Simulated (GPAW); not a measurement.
# K2S: convergence and level of theory in optics, part 2 of 2

Settings are changed, step by step, from a base run on K2S.

GPAW 26.7.0; DFT, LDA, plane-wave PAW (GPAW data sets), scalar-relativistic, RPA, optical limit.

So far, electronic dielectric constant ε∞, mean over x, y and z (by symmetry where fewer were run): step 4 (dielectric function, RPA) 3.01.

**7. Long-range kernel, α = 0.2 with scissors of 1.5 eV**

A model kernel that shifts strength to the edge, as excitons do.

This step: DFT, LDA, plane-wave PAW (GPAW data sets), scalar-relativistic, linear-response TDDFT with the long-range kernel, α = 0.2, optical limit (GPAW 26.7.0).

df.py reads:

```python
from gpaw.response.df import DielectricFunction

df = DielectricFunction('full.gpw', frequencies={'type': 'nonlinear', 'domega0': 0.03, 'omega2': 8},
                        ecut=50,
                        eta=0.15,
                        nbands=60,
                        eshift=1.5,
                        txt='df.txt')
for direction in ['x']:
    df.get_dielectric_function(xc='LR0.2', direction=direction, filename=f'df_{direction}.csv')
```

Run with:

```console
$ OMP_NUM_THREADS=1 python df.py
```

What it wrote:

```text
Using integrator: PointIntegrator
NonLinearFrequencyDescriptor(from 0.000 to 59.990 eV, 488 points)
Nonperiodic BCs:  [False False False]
Using integrator: PointIntegrator
NonLinearFrequencyDescriptor(from 0.000 to 59.990 eV, 488 points)
Nonperiodic BCs:  [False False False]

Calculating chi0 body with:
    Ground state adapter containing:
    Number of spins: 1
    Number of kpoints: 4096
    Number of irreducible kpoints: 145
    Number of completely occupied states: 12
    Number of partially occupied states: 12

    Linear response parametrization:
    q_c: [0.0, 0.0, 0.0]
[...]
Calculating chi0 optical extensions with:
    Ground state adapter containing:
    Number of spins: 1
    Number of kpoints: 4096
    Number of irreducible kpoints: 145
    Number of completely occupied states: 12
    Number of partially occupied states: 12

    Linear response parametrization:
    Number of frequency points: 488
    Planewave cutoff: 50.0
    Number of bands: 60
    Number of planewaves: 65
    Broadening (eta): 0.15
Integrating chi0 head and wings.

Symmetries of q_c:
    Direct symmetries (Uq -> q): 48
    Indirect symmetries (TUq -> q): 0
In total 48 allowed symmetries.

145 groups of equivalent kpoints. 96.4599609375% reduction.

Integral kind: spectral function wings
```

The job ended after 85 s (1 thread of Arm Neoverse V1, shared host; peak memory 0.34 GiB).

Read-outs, printed or worked out from the files:

```
electronic dielectric constant ε∞, mean over x, y and z (by symmetry where fewer were run) : 2.695
main peak of Im epsilon, first axis                                                        : 6.823 eV
centre of weight of the strongest loss peak in the window                                  : 11.60 eV
```

The runs together. The Im ε by photon energy; read off at these points:

```tsv
photon energy (eV)	base run	long-range kernel, α = 0.2 with scissors of 1.5 eV
0.00	0	0
0.50	0.0121	0.00500
1.00	0.0273	0.0105
1.50	0.0525	0.0172
2.00	0.120	0.0261
2.50	0.597	0.0399
3.00	1.04	0.0654
3.50	1.64	0.138
4.00	2.32	0.665
4.16	2.51	0.874
4.50	1.26	1.15
5.00	1.50	1.82
5.32	3.01	2.37
5.50	2.70	2.51
5.66	2.49	2.68
6.00	2.60	1.33
6.50	2.10	1.65
6.82	1.38	3.22
7.00	1.43	2.82
7.50	1.38	2.70
8.00	1.65	2.15
8.50	2.45	1.47
8.83	2.62	1.43
9.00	2.27	1.43
9.50	1.23	1.71
10.00	0.666	2.52
10.50	0.357	2.26
11.00	0.339	1.23
11.50	0.602	0.668
12.00	0.764	0.363
12.50	0.621	0.346
13.00	0.552	0.615
13.50	0.574	0.780
14.00	0.594	0.635
14.50	0.645	0.567
15.00	0.735	0.595
15.50	0.721	0.616
16.00	0.603	0.669
16.50	0.493	0.760
17.00	0.309	0.747
17.50	0.542	0.622
18.00	0.696	0.505
18.27	0.771	0.394
18.50	0.729	0.317
19.00	0.505	0.554
19.50	0.573	0.713
```

ε∞ goes from 3.01 to 2.69, the main peak goes from 5.33 to 6.82 eV and the centre of weight of the strongest loss peak goes from 10.0 to 11.6 eV, at about the same cost with the bands' step included (this step alone took 85 s, against 85 s). Kernel and scissors change together here, so their effects are mixed.

**8. Bootstrap kernel with scissors of 2 eV**

The bootstrap kernel takes its long-range strength from the dielectric function itself, with no typed parameter.

This step: DFT, LDA, plane-wave PAW (GPAW data sets), scalar-relativistic, linear-response TDDFT with the bootstrap kernel, optical limit (GPAW 26.7.0).

df.py reads:

```python
from gpaw.response.df import DielectricFunction

df = DielectricFunction('full.gpw', frequencies={'type': 'nonlinear', 'domega0': 0.03, 'omega2': 8},
                        ecut=50,
                        eta=0.15,
                        nbands=60,
                        eshift=2,
                        txt='df.txt')
for direction in ['x']:
    df.get_dielectric_function(xc='Bootstrap', direction=direction, filename=f'df_{direction}.csv')
```

Run with:

```console
$ OMP_NUM_THREADS=1 python df.py
```

What it wrote:

```text
Using integrator: PointIntegrator
NonLinearFrequencyDescriptor(from 0.000 to 59.990 eV, 488 points)
Nonperiodic BCs:  [False False False]
Using integrator: PointIntegrator
NonLinearFrequencyDescriptor(from 0.000 to 59.990 eV, 488 points)
Nonperiodic BCs:  [False False False]

Calculating chi0 body with:
    Ground state adapter containing:
    Number of spins: 1
    Number of kpoints: 4096
    Number of irreducible kpoints: 145
    Number of completely occupied states: 12
    Number of partially occupied states: 12

    Linear response parametrization:
    q_c: [0.0, 0.0, 0.0]
[...]
Calculating chi0 optical extensions with:
    Ground state adapter containing:
    Number of spins: 1
    Number of kpoints: 4096
    Number of irreducible kpoints: 145
    Number of completely occupied states: 12
    Number of partially occupied states: 12

    Linear response parametrization:
    Number of frequency points: 488
    Planewave cutoff: 50.0
    Number of bands: 60
    Number of planewaves: 65
    Broadening (eta): 0.15
Integrating chi0 head and wings.

Symmetries of q_c:
    Direct symmetries (Uq -> q): 48
    Indirect symmetries (TUq -> q): 0
In total 48 allowed symmetries.

145 groups of equivalent kpoints. 96.4599609375% reduction.

Integral kind: spectral function wings
```

Elapsed: 85 s, on 1 thread; peak memory 0.34 GiB.

Numbers from this step:

- electronic dielectric constant ε∞, mean over x, y and z (by symmetry where fewer were run): 3.138
- main peak of Im epsilon, first axis: 7.151 eV
- centre of weight of the strongest loss peak in the window: 11.95 eV

The Im ε has structure finer than the step of the table below, so its rows give means over 1 eV, whole bins alone (the curve runs from 0 to 19.9 eV). Peaks (eV: height): base run 4.2: 2.51, 5.3: 3.02, 8.8: 2.63, 11.9: 0.780, 18.3: 0.772; bootstrap kernel with scissors of 2 eV 5.7: 4.48, 7.2: 5.05, 10.4: 2.48.

The runs together. Im ε against photon energy; means over each step:

```tsv
photon energy (eV)	base run	bootstrap kernel with scissors of 2 eV
1	0.0289	0.0146
2	0.187	0.0362
3	1.07	0.0864
4	2.08	0.562
5	1.79	3.08
6	2.48	3.57
7	1.49	3.16
8	1.73	2.64
9	2.06	1.52
10	0.725	2.03
11	0.397	1.56
12	0.700	0.545
13	0.559	0.409
14	0.599	0.725
15	0.714	0.602
16	0.613	0.657
17	0.381	0.741
18	0.705	0.575
19	0.564	0.400
```

ε∞ goes from 3.01 to 3.14, the main peak goes from 5.33 to 7.15 eV and the centre of weight of the strongest loss peak goes from 10.0 to 11.9 eV, at about the same cost with the bands' step included (this step alone took 85 s, against 85 s). Kernel and scissors change together here, so their effects are mixed.

**9. Cost and result**

Times include the step that made the bands; memory is that of the last step alone.

Times are for 1 thread of Arm Neoverse V1, shared host. The series side by side:

```tsv
no.	run	electronic dielectric constant ε∞, mean over x, y and z (by symmetry where fewer were run)	main peak of Im epsilon, first axis (eV)	time	memory (GiB)
1	dielectric function, RPA	3.015	5.335	12 min	0.34
2	fewer bands	2.976	5.331	12 min	0.32
3	ALDA kernel	3.310	5.282	13 min	0.78
4	long-range kernel, α = 0.2 with scissors of 1.5 eV	2.695	6.823	12 min	0.34
5	bootstrap kernel with scissors of 2 eV	3.138	7.151	12 min	0.34
```

**10. Outcome**

```
electronic dielectric constant ε∞, mean over x, y and z (by symmetry where fewer were run) (RPA) : 3.01
main peak of Im epsilon, first axis                                                              : 5.33 eV
centre of weight of the strongest loss peak in the window, first axis                            : 10.0 eV
```

**Reading.** ε∞ moves most in “long-range kernel, α = 0.2 with scissors of 1.5 eV” (-11 %), “ALDA kernel” (+10 %) and “bootstrap kernel with scissors of 2 eV” (+4 %). On the mesh the gap is 2.12 eV and the least direct gap 2.33 eV, so on this mesh the band edges lie at different points. Across the runs of step 9 the electronic dielectric constant ε∞, mean over x, y and z (by symmetry where fewer were run) runs from 2.69 (long-range kernel, α = 0.2 with scissors of 1.5 eV) to 3.31 (ALDA kernel). In the base spectrum excitons and phonon-assisted transitions are missing; LDA gaps are as a rule too small, which pulls the onset down and ε∞ up. Long-range and bootstrap kernels model the attraction of electron and hole only roughly. The sum runs over mesh points, so small or evenly spaced maxima can still be ripples of the mesh.

[Machine, clock and banner lines and Python warnings are left out of the logs.]

[Logs are printed without paths, hosts, clocks, repeated set-up lines and the standing remarks that a program may print on its own settings, such as how far it seeks lower states.]

[Hosts, paths, dates, database ids (printed as entryN), source tags and the programs' standing remarks are cut or masked in the printed files.]
